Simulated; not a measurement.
# Collinear magnetic orders of EuCr2As2, part 2 of 2

Aim: find out whether EuCr2As2 carries moments, and which collinear order costs least.

Plane-wave spin-polarised DFT; first run at PBE with U = 6 eV on Eu f; each input names its own settings.

So far, largest site moment (μB): step 2 (order 1, typed as ferro +++) 6.93; step 3 (start 2: antiferro q=(0,1/2,0) +−+−−+) 6.92; step 4 (run 3 (antiferro q=(0,1/2,0) +−+−+−)) 6.93.

In doubt: couplings from runs with rigid moments are approximate, which bears on exchange couplings and what follows from them.

### Step 5. Start 4: antiferro q=(0,1/2,0) +−−++−

Level of this step: PBE with U = 6 eV on Eu f; plane-wave spin-polarised DFT, collinear, PAW, self-consistent single point; PAW set soft_1.

The density is converged from the given moments; the state reached depends on that start.

The cell is doubled to 10 atoms to hold this order.

File input.yaml:

```yaml
crystal:
  lattice:
    - [-2.016698, 2.016698, 5.958226]
    - [4.033396, -4.033396, 11.916452]
    - [2.016698, 2.016698, -5.958226]
  atoms:
    - { symbol: Eu, position: [0.0, 0.0, 0.0], spin: 7.0 }
    - { symbol: Eu, position: [0.0, 0.5, 0.0], spin: -7.0 }
    - { symbol: Cr, position: [0.75, 0.125, 0.5], spin: -2.5 }
    - { symbol: Cr, position: [0.75, 0.625, 0.5], spin: 2.5 }
    - { symbol: Cr, position: [0.25, 0.375, 0.5], spin: 2.5 }
    - { symbol: Cr, position: [0.25, 0.875, 0.5], spin: -2.5 }
    - { symbol: As, position: [0.634235, 0.3171175, 0.0] }
    - { symbol: As, position: [0.634235, 0.8171175, 0.0] }
    - { symbol: As, position: [0.365765, 0.1828825, 0.0] }
    - { symbol: As, position: [0.365765, 0.6828825, 0.0] }
magnetization:
  spin_polarized: true
kpoints:
  mp_grid: { grid: [12, 6, 12] }
hamiltonian:
  xc: pbe
  hubbard:
    sites: [{ species: Eu, l: f, u_eff: 6.0 }]
    projectors: ortho-atomic
  pseudopotentials: { kind: paw, paw: { folder: soft_1 } }
scf:
  occupations: { method: fermi_dirac, width: 0.05 }
  lower_state_search: "off"
checkpoint:
  write: ground.run
  compress: false
  write_wavefunctions: false
  write_every: 100000
```

The run is started by

```
dft run input.yaml --threads 4 --pin off --max-ram 8192MiB --backend cpu --events-out ev --progress --plain --runs-dir out
```

Numbers of over 12 decimals in the logs are rounded to 6 here.

Output:

```text
[...]
Crystal: 10 atoms, lattice volume = 193.860 Å³
Basis set: ecut = 420 eV, 3771 PW (Γ), FFT grids on a1+a3, a2+2a3, a3
Bands: 105, of which v1, the nominal top of the filled ones, is band 75 counted from 1 (74 counted from 0)
Symmetry: 4 space group operations
[...]
k-points: 242 of 864
[...]
Starting moments: Σ|m| = 24 μB on 6 of 10 sites
[...]
Free energy (F): -50473.302662 eV
[...]
Internal energy: -50473.221999 eV  (E = F + TS)
E sigma→0 (E₀):  -50473.262330 eV
Entropy (-TS):   -0.080663 eV (-8.066 meV/atom)
Fermi energy:    13.102650 eV
[...]
Occupation matrices written to <dir>
[key lines of the parts left out:]
SCF converged after 16 iterations
Magnetization: 0.0000 μB (75.0000 up, 75.0000 down)
```

Wall time 79 s (4 threads of Intel Xeon Platinum 8488C (Sapphire Rapids), shared host); peak memory 6.4 GiB; 5.2 min of CPU time.

The run ends antiferromagnetic, with moments up to 6.93 μB, 2.89 meV an atom above the first run in free energy.

### Step 6. Run 5 (antiferro q=(0,0,1/2) +−+−−+)

The cell is doubled to 10 atoms to hold this order.

This run holds the same structure in another cell (b 13.211 → 6.606 Å, c 6.606 → 13.211 Å).

input.yaml, the sections that differ from step 5:

```yaml
crystal:
  lattice:
    - [-2.016698, 2.016698, 5.958226]
    - [2.016698, -2.016698, 5.958226]
    - [4.033396, 4.033396, -11.916452]
  atoms:
    - { symbol: Eu, position: [0.0, 0.0, 0.0], spin: 7.0 }
    - { symbol: Eu, position: [0.0, 0.0, 0.5], spin: -7.0 }
    - { symbol: Cr, position: [0.75, 0.25, 0.25], spin: 2.5 }
    - { symbol: Cr, position: [0.75, 0.25, 0.75], spin: -2.5 }
    - { symbol: Cr, position: [0.25, 0.75, 0.25], spin: -2.5 }
    - { symbol: Cr, position: [0.25, 0.75, 0.75], spin: 2.5 }
    - { symbol: As, position: [0.634235, 0.634235, 0.0] }
    - { symbol: As, position: [0.634235, 0.634235, 0.5] }
    - { symbol: As, position: [0.365765, 0.365765, 0.0] }
    - { symbol: As, position: [0.365765, 0.365765, 0.5] }
kpoints:
  mp_grid: { grid: [12, 12, 6] }
# magnetization, hamiltonian, scf, checkpoint: as in step 5
```

Output:

```text
[...]
Crystal: 10 atoms, lattice volume = 193.860 Å³
Basis set: ecut = 420 eV, 3785 PW (Γ), FFT grids on a1+a2+a3, a2, −a1+a2
Bands: 105, of which v1, the nominal top of the filled ones, is band 75 counted from 1 (74 counted from 0)
Symmetry: 4 space group operations
[...]
k-points: 260 of 864
[...]
Starting moments: Σ|m| = 24 μB on 6 of 10 sites
[...]
Free energy (F): -50472.953113 eV
[...]
Internal energy: -50472.874385 eV  (E = F + TS)
E sigma→0 (E₀):  -50472.913749 eV
Entropy (-TS):   -0.078728 eV (-7.873 meV/atom)
Fermi energy:    13.114256 eV
[...]
Occupation matrices written to <dir>
[key lines of the parts left out:]
SCF converged after 18 iterations
Magnetization: 0.0000 μB (75.0000 up, 75.0000 down)
```

It took 1.9 min on 4 threads; peak memory 6.4 GiB.

The run ends antiferromagnetic, with moments up to 6.92 μB, 37.8 meV an atom above the first run in free energy.

### Step 7. Start 6: antiferro q=(0,0,1/2) +−+−+−

The cell is doubled to 10 atoms to hold this order.

Edit input.yaml of step 6 so:

```diff
@@ -10,4 +10,4 @@
     - { symbol: Cr, position: [0.75, 0.25, 0.75], spin: -2.5 }
-    - { symbol: Cr, position: [0.25, 0.75, 0.25], spin: -2.5 }
-    - { symbol: Cr, position: [0.25, 0.75, 0.75], spin: 2.5 }
+    - { symbol: Cr, position: [0.25, 0.75, 0.25], spin: 2.5 }
+    - { symbol: Cr, position: [0.25, 0.75, 0.75], spin: -2.5 }
     - { symbol: As, position: [0.634235, 0.634235, 0.0] }
```

Output:

```text
[...]
Crystal: 10 atoms, lattice volume = 193.860 Å³
Basis set: ecut = 420 eV, 3785 PW (Γ), FFT grids on a1+a2+a3, a2, −a1+a2
Bands: 105, of which v1, the nominal top of the filled ones, is band 75 counted from 1 (74 counted from 0)
Symmetry: 4 space group operations
[...]
k-points: 154 of 864 (time reversal used)
[...]
Free energy (F): -50473.029912 eV
[...]
Internal energy: -50472.948243 eV  (E = F + TS)
E sigma→0 (E₀):  -50472.989078 eV
Entropy (-TS):   -0.081670 eV (-8.167 meV/atom)
Fermi energy:    13.131433 eV
[...]
Occupation matrices written to <dir>
[key lines of the parts left out:]
SCF converged after 16 iterations
Magnetization: 0.0000 μB (75.0000 up, 75.0000 down)
```

Wall time 90 s (4 threads); peak memory 4.3 GiB; 5.9 min of CPU time.

The run ends antiferromagnetic, with moments up to 6.92 μB, 30.2 meV an atom above the first run in free energy.

### Step 8. Ranking

Lowest of the starts tried; no proof of the ground state. Ranking, by row:

```tsv
typed order	final state	order kept	energy over the lowest (meV an atom)	energy (meV a magnetic atom)	largest moment (μB)	net moment (μB a cell)	atoms
ferro +++	ferromagnetic	yes	0	0	6.934	11.62	5
antiferro q=(0,1/2,0) +--++-	antiferromagnetic	yes	2.887	4.812	6.931	0	10
antiferro q=(0,1/2,0) +-+--+	antiferromagnetic	yes	8.128	13.55	6.924	0	10
antiferro q=(0,1/2,0) +-+-+-	antiferromagnetic	yes	9.491	15.82	6.927	0	10
antiferro q=(0,0,1/2) +-+-+-	antiferromagnetic	yes	30.16	50.27	6.921	0	10
antiferro q=(0,0,1/2) +-+--+	antiferromagnetic	yes	37.84	63.07	6.922	0	10
```

### Step 9. Check by the couplings

Couplings from a run on the lowest state (rigid moments), the nearest shells, then any above a tenth of the largest J:

```tsv
pair	distance (Å)	mean J (meV)	range within the shell (meV)
Cr–Cr	2.85	-7.66	0
Cr–Eu	3.60	-0.617	0
Eu–Eu	4.03	1.40	0
Cr–Cr	4.03	19.2	0
Cr–Eu	5.40	0.133	0
Eu–Eu	5.70	0.182	0
Cr–Cr	5.70	-1.95	0
Cr–Cr	5.96	5.71	0
```

With E = −Σ J e·e over ordered pairs, summed pair by pair out to 10.03 Å, the orders cost (meV a magnetic atom):

```tsv
typed order	self-consistent	from the couplings
ferro +++	0.0	0.0
antiferro q=(0,1/2,0) +--++-	4.8	11.1
antiferro q=(0,1/2,0) +-+--+	13.5	16.5
antiferro q=(0,1/2,0) +-+-+-	15.8	14.0
antiferro q=(0,0,1/2) +-+-+-	50.3	70.5
antiferro q=(0,0,1/2) +-+--+	63.1	87.2
```

### Step 10. What came out

| Property | Result |
| --- | --- |
| lowest state found | ferromagnetic (typed ferro +++) |
| largest site moment in that state | 6.93 μB |
| net moment a cell in that state | 11.6 μB |
| next state | antiferromagnetic, 4.81 meV a magnetic atom higher |

What this shows: Of the runs that finished, the ferromagnetic state from the start «ferro +++» lies lowest, with moments up to 6.93 μB, 4.8 meV a magnetic atom below the next, an antiferromagnetic state. The moments on Eu and Cr change by no more than 6 % between the orders, so they keep their size. A coupling run on the lowest state with moments reads a negative rotation (-262 meV a cell at q = (0.25, 0.25, -0.25) of its cell, a point of a coarse mesh), so another order, collinear or not, may lie lower; for orders in the ranking the self-consistent energies outweigh this reading. The couplings rank the orders otherwise than the self-consistent runs; why was not tested. These are free energies at a smearing of 0.05 eV; extrapolated to zero width the step to the next state is 5.74 meV a magnetic atom.

What this leaves open: Only free energies at a smearing of 0.05 eV are compared; with states at the Fermi level the differences shift at zero width. Only 6 distinct end states were reached, which is no proof of the ground state: further patterns and wavevectors are not in the ranking. The cell is a computed entry of a database, at its computed volume; whether it is the phase that this substance takes at low temperature was not checked, so the results belong to this structure alone. The program's own search for lower states was off in the run that this rests on. The 4f shell is half filled, so it carries no orbital moment to first order.

[Logs and program files are shortened in this print: banners, set-up blocks, solver, clock and traceback lines can be left out without a mark of their own.]

[Logs are printed without paths, hosts, clocks, repeated set-up lines and the standing remarks that a program may print on its own settings, such as how far it seeks lower states.]

[Hosts, paths, dates, database ids (printed as entryN), source tags and the programs' standing remarks are cut or masked in the printed files.]

[Where a cell is said to come from a database of computed structures, the database is the Materials Project.]
